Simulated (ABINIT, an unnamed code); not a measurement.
NaHO (P4/nmm), treated twice.

The structure is tetragonal, space group P4/nmm (No. 129). Conventional cell: a = 4.410 Å, b = 4.410 Å, c = 3.215 Å, α = 90.00°, β = 90.00°, γ = 90.00°. Nearest to Na lie 4 O at 2.33 Å. Nearest to H lie 1 O at 0.97 Å. O has 2 H at 0.97 to 2.25 Å and 4 Na at 2.33 Å nearest. Farther neighbours and most contacts between anions are not listed.

```
Na H O
1.0
     4.41035    0.00000    0.00000
     0.00000    4.41035    0.00000
     0.00000    0.00000    3.21539
Na H O
2 2 2
Cartesian
  0.0000 0.0000 0.0000
  2.2052 2.2052 0.0000
  0.0000 2.2052 1.7224
  2.2052 0.0000 1.4930
  0.0000 2.2052 0.7564
  2.2052 0.0000 2.4590
```

The cell and positions are those that the Materials Project relaxed with its own functionals (PBE, PBE+U or r2SCAN), kept fixed.

The first (ABINIT, G0W0 on LDA, norm-conserving files, 2×2×4 mesh, 57 bands, screening to 114.3 eV, Godby-Needs plasmon pole) moved the gap on the mesh from 3.19 eV to 6.17 eV.

Question: What gap does the second give (ABINIT, G0W0 on LDA, norm-conserving files, 2×2×4 mesh, 57 bands, screening to 114.3 eV, Engel-Farid plasmon pole)?

6.16 eV, that is −0.01 eV from the first. These two treatments agree here; that need not hold for other pole counts or grids.

In the G0W0 run levels were corrected at 2 k points alone, so a gap called «on the mesh» is the least over those, and an edge elsewhere would be missed.

The 2×2×4 mesh is coarse for this cell, which bears on the long-range parts of exchange and screening.

Wall times in the study that this comes from, which may hold more runs than are used here (ABINIT, LDA, NaHO, 6 atoms, cutoff 38 Ha), all on 4 MPI ranks of Arm Neoverse V2, shared host:

| run | k-mesh | bands | screening cutoff | frequencies | runs | wall time |
| --- | --- | --- | --- | --- | --- | --- |
| SCF | 6×6×6 | – | – | – | 1 | 33 s |
| states at fixed density | 2×2×4 | 127 | – | – | 1 | 41 s |
| screening | 2×2×4 | 57 | 4.2 Ha | plasmon pole | 1 | 12 s |
| G0W0 self-energy | 2×2×4 | 57 | 4.2 Ha | plasmon pole | 2 | 3 to 3.6 s each |

Each time is that of one step. Some steps read the files of earlier runs, which need not all be listed here.

[Paths, hosts, dates, memory and timing lines, banners, echoed tables and standing remarks are left out of the program output.]

[Logs are printed without paths, hosts, clocks, repeated set-up lines and the standing remarks that a program may print on its own settings, such as how far it seeks lower states.]

[Runs of the session that timed out or met a known fault of the program may be left out.]

[Hosts, paths, dates, database ids (printed as entryN), source tags and the programs' standing remarks are cut or masked in the printed files.]

[G0W0 gaps are taken among the corrected bands and points alone; a level outside them can change the order at an edge.]

[Where the unnamed code stands beside ABINIT at settings called matched, ABINIT's density can come from a denser mesh and the files from another edition; pairs whose starting gaps differed by over 0.03 eV were left out, so agreement reads better than it is.]
